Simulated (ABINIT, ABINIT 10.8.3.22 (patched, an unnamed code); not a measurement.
**Ca2H6Os (Fm-3m): G0W0 on several meshes in ABINIT**

How does the mesh move the gap of Ca2H6Os (Fm-3m)?

Program: ABINIT 10.8.3.22 (patched build). Level of theory: PBEsol and many-body steps on it, plane waves. Results are calculated unless marked as measured.

## Step 1: The starting structure

It takes space group Fm-3m (No. 225, cubic). Conventional cell: a = 7.230 Å, b = 7.230 Å, c = 7.230 Å, α = 90.00°, β = 90.00°, γ = 90.00°. Ca has 12 H at 2.56 Å nearest. Nearest to H lie 1 Os at 1.71 Å and 4 H at 2.42 Å and 4 Ca at 2.56 Å. Os has 6 H at 1.71 Å nearest. Farther neighbours are not listed.

The cell and positions are those that the Materials Project relaxed with its own functionals (PBE, PBE+U or r2SCAN), kept fixed. Spin-orbit coupling is left out unless a step names it.

## Step 2: Empty states on the mesh, 2×2×2 mesh, 190 bands

This step: ABINIT 10.8.3.22 (patched build); DFT, PBEsol, plane waves, norm-conserving pseudopotentials.

The sums over transitions need many empty states on a uniform mesh; this step solves for them.

run.abi reads:

```
acell 3*1.0 Angstrom
rprim 
  0.000000000000 3.614821300000 3.614821300000
  3.614821300000 0.000000000000 3.614821300000
  3.614821300000 3.614821300000 0.000000000000
ntypat 3
znucl 20 1 76
natom 9
typat 1 1 2 2 2 2 2 2 3
xred 
  0.250000000000 0.250000000000 0.250000000000
  0.750000000000 0.750000000000 0.750000000000
  0.762819760000 0.237180240000 0.237180240000
  0.237180240000 0.762819760000 0.762819760000
  0.237180240000 0.762819760000 0.237180240000
  0.762819760000 0.237180240000 0.762819760000
  0.237180240000 0.237180240000 0.762819760000
  0.762819760000 0.762819760000 0.237180240000
  0.000000000000 0.000000000000 0.000000000000
pp_dirpath "pseudos"
pseudos "Ca.upf, H.upf, Os.upf"
ecut 33
ngkpt 2 2 2
nshiftk 1
shiftk 0 0 0
kptopt 1
chksymbreak 0
iscf -2
irdden 1
istwfk *1
nband 190
nbdbuf 16
tolwfr 1e-09
nstep 60
prtvol 0
indata_prefix "in"
outdata_prefix "out"
tmpdata_prefix "tmp"
```

Run with:

```
> abinit run.abi > log
```

Numbers of over 12 decimals in the logs are rounded to 6 here.

Output:

```text
.Version 10.8.3.22 of ABINIT. v10.8.2 released Aug 2026.

 Symmetries : space group Fm -3 m (#225); Bravais cF (face-center cubic)
[... echo of the input left out ...]
== DATASET  1 ==================================================================
-   mpi_nproc: 1, omp_nthreads: -1 (-1 if OMP is not activated)

--- !DatasetInfo
iteration_state: {dtset: 1, }
dimensions: {natom: 9, nkpt: 3, mband: 190, nsppol: 1, nspinor: 1, nspden: 1, mpw: 5817, }
cutoff_energies: {ecut:  33.0, pawecutdg:  -1.0, }
[...]
2.69139    2.69139    2.69139    2.72850    2.72850    2.72850    2.73674    2.73674
   2.73674    2.89049    2.89049    2.89050    2.90652    2.90653    2.90653    2.94158
   2.94176    2.94229    2.96615    2.96661    2.97020    2.97800
 prteigrs : prtvol=0 or 1, do not print more k-points.

== END DATASET(S) ==============================================================
================================================================================

 -outvars: echo values of variables after computation  --------
            nband         190
             nkpt           3
          spgroup         225
 [... the other variables as echoed above ...]

 Calculation completed.
```

The job ended after 2.7 min (1 MPI rank of Intel Xeon Platinum 8559C (Emerald Rapids), shared host; peak memory 0.13 GiB).

This step gave:

* gap: 2.604 eV
* k of the valence top: 0.5, 0.5, 0
* k of the conduction bottom: 0.5, 0.5, 0
* least direct gap: 2.604 eV
* k points computed: 3
* lowest point of the top converged band, above the valence top: 69.6299 eV

On this mesh the gap is 2.604 eV.

The density comes from a self-consistent run that is not shown.

## Step 3: Screening, 2×2×2 mesh, 83 bands, screening to 114.3 eV

The RPA dielectric matrix is built and inverted for each q.

This step: RPA screening on PBEsol, plane waves, norm-conserving pseudopotentials.

Changes to run.abi since step 2:

```diff
@@ -27,10 +27,11 @@
 chksymbreak 0
-iscf -2
-irdden 1
 istwfk *1
-nband 190
-nbdbuf 16
-tolwfr 1e-09
-nstep 60
-prtvol 0
+occopt 1
+irdwfk 1
+optdriver 3
+nband 83
+ecuteps 4.2
+inclvkb 2
+awtr 1
+symchi 1
 indata_prefix "in"
```

Run with:

```
> abinit run.abi > log
```

Output:

```text
.Version 10.8.3.22 of ABINIT. v10.8.2 released Aug 2026.

 Symmetries : space group Fm -3 m (#225); Bravais cF (face-center cubic)
[... echo of the input left out ...]
== DATASET  1 ==================================================================
-   mpi_nproc: 1, omp_nthreads: -1 (-1 if OMP is not activated)

--- !DatasetInfo
iteration_state: {dtset: 1, }
dimensions: {natom: 9, nkpt: 3, mband: 83, nsppol: 1, nspinor: 1, nspden: 1, mpw: 5817, }
cutoff_energies: {ecut:  33.0, pawecutdg:  -1.0, }
electrons: {nelect:   4.20000000E+01, charge:   0.00000000E+00, occopt:   1.00000000E+00, tsmear:   1.00000000E-02, }

 SCREENING: Calculation of the susceptibility and dielectric matrices

 Based on a program developped by R.W. Godby, V. Olevano, G. Onida, and L. Reining.
 Incorporated in ABINIT by V. Olevano, G.-M. Rignanese, and M. Torrent.
.Using double precision arithmetic ; gwpc =  8

[... cell and pseudopotentials left out ...]
--------------------------------------------------------------------------------

 ==== K-mesh for the wavefunctions ====
 Number of points in the irreducible wedge :     3
[... list of points left out ...]
 Together with 48 symmetry operations and time-reversal symmetry
 yields     8 points in the full Brillouin Zone.

 ==== Q-mesh for the screening function ====
 Number of points in the irreducible wedge :     3
[... list of points left out ...]
 Together with 48 symmetry operations and time-reversal symmetry
 yields     8 points in the full Brillouin Zone.

 setmesh: FFT mesh size selected  =    36x   36x   36
          total number of points  =        46656

 vcoul_init : cutoff-mode = AUXILIARY_FUNCTION
 q-points for optical limit:   1
     1)      0.000010    0.000020    0.000030

- screening: taking advantage of time-reversal symmetry
- Maximum band index for partially occupied states nbvw = 21
- Remaining bands to be divided among processors   nbcw = 62
- Number of bands treated by each node ~62

 Number of electrons calculated from density =   42.0000; Expected =   42.0000
 average of density, n =  0.065881
 r_s =    1.5360
 omega_plasma =   24.7592 [eV]

 calculating chi0 at frequencies [eV] :
  1    0.000000E+00    0.000000E+00
  2    0.000000E+00    2.475921E+01

--------------------------------------------------------------------------------
  q-point number  1        q = ( 0.000000, 0.000000, 0.000000) [r.l.u.]
--------------------------------------------------------------------------------
[... chi0 elements left out ...]
 For q-point:  0.000010 0.000020 0.000030
  dielectric constant =   4.7287
  dielectric constant without local fields =   5.7233

  Average fulfillment of the sum rule on Im[epsilon] for q-point    1 :     53.43  [%]
[... wings left out ...]
  q-point number  2        q = ( 0.500000, 0.000000, 0.000000) [r.l.u.]
--------------------------------------------------------------------------------
[... chi0 elements left out ...]
  Average fulfillment of the sum rule on Im[epsilon] for q-point    2 :     61.84  [%]

 [... 1 further q-points ...]
```

Elapsed: 32 s, on 1 MPI rank; peak memory 0.39 GiB.

This step gave:

- ε∞ with local fields, on this mesh, along the program's q direction: 4.729
- the same without local fields: 5.723
- plasma frequency: 24.76 eV
- plane waves in the screening matrix: 259

Local fields lower ε∞ by 17 %. On a Γ-centred mesh this coarse the value itself is usually too large, while a short band sum pulls it down.

## Step 4: 2×2×2

The self-energy is evaluated for the states that the input lists, and the levels follow from it, in one-shot runs by the linearised quasiparticle equation.

This step: G0W0 on PBEsol, plane waves, norm-conserving pseudopotentials.

Changes to run.abi since step 3:

```diff
@@ -30,8 +30,17 @@
 irdwfk 1
-optdriver 3
+optdriver 4
 nband 83
+gwcalctyp 0
+ecutsigx 33
+symsigma 1
+nkptgw 2
+kptgw 
+  0.5000000000 0.5000000000 0.0000000000
+  0.0000000000 0.0000000000 0.0000000000
+bdgw 
+  20 23
+  19 23
 ecuteps 4.2
-inclvkb 2
-awtr 1
-symchi 1
+irdscr 1
+ppmodel 1
 indata_prefix "in"
```

Run with:

```
> abinit run.abi > log
```

Output:

```text
.Version 10.8.3.22 of ABINIT. v10.8.2 released Aug 2026.

 Symmetries : space group Fm -3 m (#225); Bravais cF (face-center cubic)
[... echo of the input left out ...]
== DATASET  1 ==================================================================
-   mpi_nproc: 1, omp_nthreads: -1 (-1 if OMP is not activated)

--- !DatasetInfo
iteration_state: {dtset: 1, }
dimensions: {natom: 9, nkpt: 3, mband: 83, nsppol: 1, nspinor: 1, nspden: 1, mpw: 5817, }
cutoff_energies: {ecut:  33.0, pawecutdg:  -1.0, }
electrons: {nelect:   4.20000000E+01, charge:   0.00000000E+00, occopt:   1.00000000E+00, tsmear:   1.00000000E-02, }

 SIGMA: Calculation of the GW corrections

 Based on a program developped by R.W. Godby, V. Olevano, G. Onida, and L. Reining.
 Incorporated in ABINIT by V. Olevano, G.-M. Rignanese, and M. Torrent.
.Using double precision arithmetic ; gwpc =  8

[... cell and pseudopotentials left out ...]
--------------------------------------------------------------------------------

 ==== K-mesh for the wavefunctions ====
 Number of points in the irreducible wedge :     3
[... list of points left out ...]
 Together with 48 symmetry operations and time-reversal symmetry
 yields     8 points in the full Brillouin Zone.

 ==== Q-mesh for screening function ====
 Number of points in the irreducible wedge :     3
[... list of points left out ...]
 Together with 48 symmetry operations and time-reversal symmetry
 yields     8 points in the full Brillouin Zone.

 vcoul_init : cutoff-mode = AUXILIARY_FUNCTION
 q-points for optical limit:   1
     1)      0.000010    0.000020    0.000030
 setmesh: FFT mesh size selected  =    50x   50x   50
          total number of points  =       125000

 Number of electrons calculated from density =   42.0000; Expected =   42.0000
 average of density, n =  0.065881
 r_s =    1.5360
 omega_plasma =   24.7592 [eV]

 === KS Band Gaps ===
  >>>> For spin  1
   Minimum direct gap =   2.6043 [eV], located at k-point      :   0.5000  0.5000  0.0000
   Fundamental gap    =   2.6043 [eV], Top of valence bands at :   0.5000  0.5000  0.0000
                                       Bottom of conduction at :   0.5000  0.5000  0.0000
 SIGMA fundamental parameters:
 PLASMON POLE MODEL  1
 number of plane-waves for SigmaX                 5817
 number of plane-waves for SigmaC and W            259
 number of plane-waves for wavefunctions          5817
 number of bands                                    83
 number of independent spin polarizations            1
 number of spinorial components                      1
 number of k-points in IBZ                           3
 number of q-points in IBZ                           3
 number of symmetry operations                      48
 number of k-points in BZ                            8
 number of q-points in BZ                            8
 number of frequencies for dSigma/dE                 9
 frequency step for dSigma/dE [eV]                0.25
 number of omega for Sigma on real axis              0
 max omega for Sigma on real axis  [eV]           0.00
 zcut for avoiding poles [eV]                     0.10

 EPSILON^-1 parameters (SCR file):
 dimension of the eps^-1 matrix on file            259
 dimension of the eps^-1 matrix used               259
 number of plane-waves for wavefunctions          5817
 number of bands                                    83
 number of q-points in IBZ                           3
 number of frequencies                               2
 number of real frequencies                          1
 number of imag frequencies                          1

 matrix elements of self-energy operator (all in [eV])

 Perturbative Calculation

--- !SelfEnergy_ee
iteration_state: {dtset: 1, }
kpoint     : [   0.500,    0.500,    0.000, ]
spin       : 1
KS_gap     :    2.604
QP_gap     :    3.834
Delta_QP_KS:    1.230
data: !SigmaeeData |
     Band     E0 <VxcDFT>   SigX SigC(E0)      Z dSigC/dE  Sig(E)    E-E0       E
       20   4.616 -17.054 -19.640   3.181   0.799  -0.252 -16.579   0.475   5.091
       21   4.616 -17.054 -19.640   3.181   0.799  -0.252 -16.579   0.475   5.091
       22   7.221 -13.746  -8.661  -3.030   0.829  -0.206 -12.042   1.705   8.925
       23   8.171 -12.329  -6.155  -3.738   0.831  -0.203 -10.304   2.025  10.196

--- !SelfEnergy_ee
iteration_state: {dtset: 1, }
kpoint     : [   0.000,    0.000,    0.000, ]
spin       : 1
KS_gap     :    4.543
QP_gap     :    6.528
Delta_QP_KS:    1.985
data: !SigmaeeData |
     Band     E0 <VxcDFT>   SigX SigC(E0)      Z dSigC/dE  Sig(E)    E-E0       E
       19   4.447 -16.649 -19.388   3.180   0.798  -0.252 -16.297   0.352   4.799
       20   4.447 -16.649 -19.388   3.180   0.798  -0.252 -16.297   0.352   4.799
       21   4.447 -16.649 -19.388   3.180   0.798  -0.252 -16.297   0.352   4.799
       22   8.990 -14.735  -8.063  -3.825   0.821  -0.218 -12.398   2.338  11.327
       23   8.990 -14.735  -8.063  -3.825   0.821  -0.218 -12.398   2.338  11.327

== END DATASET(S) ==============================================================
================================================================================

 -outvars: echo values of variables after computation  --------
           etotal      0.0000000000E+00
            nband          83
             nkpt           3
          spgroup         225
 [... the other variables as echoed above ...]

 Calculation completed.
```

Run time: 16 s. Hardware: 1 MPI rank; peak memory 0.32 GiB.

This step gave:

```
G0W0 gap on the points computed              : 3.834 eV
starting gap on the mesh                     : 2.604 eV
k of the valence top                         : 0.5, 0.5, 0
k of the conduction bottom                   : 0.5, 0.5, 0
Z at the valence top                         : 0.799
Z at the conduction bottom                   : 0.829
least direct G0W0 gap on the computed points : 3.834 eV
```

The gap on the mesh goes from 2.60 eV to 3.83 eV, a correction of +1.23 eV.

## Step 5: Empty states on the mesh, 4×4×4 mesh, 91 bands

This step: DFT, PBEsol, plane waves, norm-conserving pseudopotentials.

Changes to run.abi since step 4:

```diff
@@ -22,3 +22,3 @@
 ecut 33
-ngkpt 2 2 2
+ngkpt 4 4 4
 nshiftk 1
@@ -27,20 +27,10 @@
 chksymbreak 0
+iscf -2
+irdden 1
 istwfk *1
-occopt 1
-irdwfk 1
-optdriver 4
-nband 83
-gwcalctyp 0
-ecutsigx 33
-symsigma 1
-nkptgw 2
-kptgw 
-  0.5000000000 0.5000000000 0.0000000000
-  0.0000000000 0.0000000000 0.0000000000
-bdgw 
-  20 23
-  19 23
-ecuteps 4.2
-irdscr 1
-ppmodel 1
+nband 91
+nbdbuf 8
+tolwfr 1e-09
+nstep 60
+prtvol 0
 indata_prefix "in"
```

Run with:

```
> abinit run.abi > log
```

Output:

```text
.Version 10.8.3.22 of ABINIT. v10.8.2 released Aug 2026.

 Symmetries : space group Fm -3 m (#225); Bravais cF (face-center cubic)
[... echo of the input left out ...]
== DATASET  1 ==================================================================
-   mpi_nproc: 1, omp_nthreads: -1 (-1 if OMP is not activated)

--- !DatasetInfo
iteration_state: {dtset: 1, }
dimensions: {natom: 9, nkpt: 8, mband: 91, nsppol: 1, nspinor: 1, nspden: 1, mpw: 5817, }
cutoff_energies: {ecut:  33.0, pawecutdg:  -1.0, }
[...]
1.31660    1.34500    1.34500    1.34500    1.39434    1.39434    1.39434    1.40188
   1.40188    1.45546    1.45546    1.45546    1.53447    1.57389    1.57389    1.57389
   1.57958    1.65739    1.65937
 prteigrs : prtvol=0 or 1, do not print more k-points.

== END DATASET(S) ==============================================================
================================================================================

 -outvars: echo values of variables after computation  --------
            nband          91
             nkpt           8
          spgroup         225
 [... the other variables as echoed above ...]

 Calculation completed.
```

It took 1.8 min on 1 MPI rank; peak memory 0.14 GiB.

Numbers from this step:

* gap: 2.596 eV
* k of the valence top: -0.25, 0.5, 0.25
* k of the conduction bottom: 0.5, 0.5, 0
* least direct gap: 2.604 eV
* k points computed: 8
* lowest point of the top converged band, above the valence top: 34.98 eV

On this mesh the gap is 2.596 eV.

## Step 6: Screening, 4×4×4 mesh, 83 bands, screening to 114.3 eV

This step: RPA screening on PBEsol, plane waves, norm-conserving pseudopotentials.

Changes to run.abi since step 5:

```diff
@@ -27,10 +27,11 @@
 chksymbreak 0
-iscf -2
-irdden 1
 istwfk *1
-nband 91
-nbdbuf 8
-tolwfr 1e-09
-nstep 60
-prtvol 0
+occopt 1
+irdwfk 1
+optdriver 3
+nband 83
+ecuteps 4.2
+inclvkb 2
+awtr 1
+symchi 1
 indata_prefix "in"
```

Run with:

```
> abinit run.abi > log
```

Output:

```text
.Version 10.8.3.22 of ABINIT. v10.8.2 released Aug 2026.

 Symmetries : space group Fm -3 m (#225); Bravais cF (face-center cubic)
[... echo of the input left out ...]
== DATASET  1 ==================================================================
-   mpi_nproc: 1, omp_nthreads: -1 (-1 if OMP is not activated)

--- !DatasetInfo
iteration_state: {dtset: 1, }
dimensions: {natom: 9, nkpt: 8, mband: 83, nsppol: 1, nspinor: 1, nspden: 1, mpw: 5817, }
cutoff_energies: {ecut:  33.0, pawecutdg:  -1.0, }
electrons: {nelect:   4.20000000E+01, charge:   0.00000000E+00, occopt:   1.00000000E+00, tsmear:   1.00000000E-02, }

 SCREENING: Calculation of the susceptibility and dielectric matrices

 Based on a program developped by R.W. Godby, V. Olevano, G. Onida, and L. Reining.
 Incorporated in ABINIT by V. Olevano, G.-M. Rignanese, and M. Torrent.
.Using double precision arithmetic ; gwpc =  8

[... cell and pseudopotentials left out ...]
--------------------------------------------------------------------------------

 ==== K-mesh for the wavefunctions ====
 Number of points in the irreducible wedge :     8
[... list of points left out ...]
 Together with 48 symmetry operations and time-reversal symmetry
 yields    64 points in the full Brillouin Zone.

 ==== Q-mesh for the screening function ====
 Number of points in the irreducible wedge :     8
[... list of points left out ...]
 Together with 48 symmetry operations and time-reversal symmetry
 yields    64 points in the full Brillouin Zone.

 setmesh: FFT mesh size selected  =    36x   36x   36
          total number of points  =        46656

 vcoul_init : cutoff-mode = AUXILIARY_FUNCTION
 q-points for optical limit:   1
     1)      0.000010    0.000020    0.000030

- screening: taking advantage of time-reversal symmetry
- Maximum band index for partially occupied states nbvw = 21
- Remaining bands to be divided among processors   nbcw = 62
- Number of bands treated by each node ~62

 Number of electrons calculated from density =   42.0000; Expected =   42.0000
 average of density, n =  0.065881
 r_s =    1.5360
 omega_plasma =   24.7592 [eV]

 calculating chi0 at frequencies [eV] :
  1    0.000000E+00    0.000000E+00
  2    0.000000E+00    2.475921E+01

--------------------------------------------------------------------------------
  q-point number  1        q = ( 0.000000, 0.000000, 0.000000) [r.l.u.]
--------------------------------------------------------------------------------
[... chi0 elements left out ...]
 For q-point:  0.000010 0.000020 0.000030
  dielectric constant =   4.4182
  dielectric constant without local fields =   5.3615

  Average fulfillment of the sum rule on Im[epsilon] for q-point    1 :     53.72  [%]
[... wings left out ...]
  q-point number  2        q = ( 0.250000, 0.000000, 0.000000) [r.l.u.]
--------------------------------------------------------------------------------
[... chi0 elements left out ...]
  Average fulfillment of the sum rule on Im[epsilon] for q-point    2 :     68.42  [%]

 [... 6 further q-points ...]
```

Run time: 4 min. Hardware: 1 MPI rank; peak memory 0.71 GiB.

This step gave:

```
ε∞ with local fields, on this mesh, along the program's q direction : 4.418
the same without local fields                                       : 5.362
plasma frequency                                                    : 24.76 eV
plane waves in the screening matrix                                 : 259
```

(Part 1 of 2 ends here.)

[Paths, hosts, dates, memory and timing lines, banners, echoed tables and standing remarks are left out of the program output.]

[Logs are printed without paths, hosts, clocks, repeated set-up lines and the standing remarks that a program may print on its own settings, such as how far it seeks lower states.]

[Runs of the session that timed out or met a known fault of the program may be left out.]

[Hosts, paths, dates, database ids (printed as entryN), source tags and the programs' standing remarks are cut or masked in the printed files.]

[G0W0 gaps are taken among the corrected bands and points alone; a level outside them can change the order at an edge.]

[Where the unnamed code stands beside ABINIT at settings called matched, ABINIT's density can come from a denser mesh and the files from another edition; pairs whose starting gaps differed by over 0.03 eV were left out, so agreement reads better than it is.]
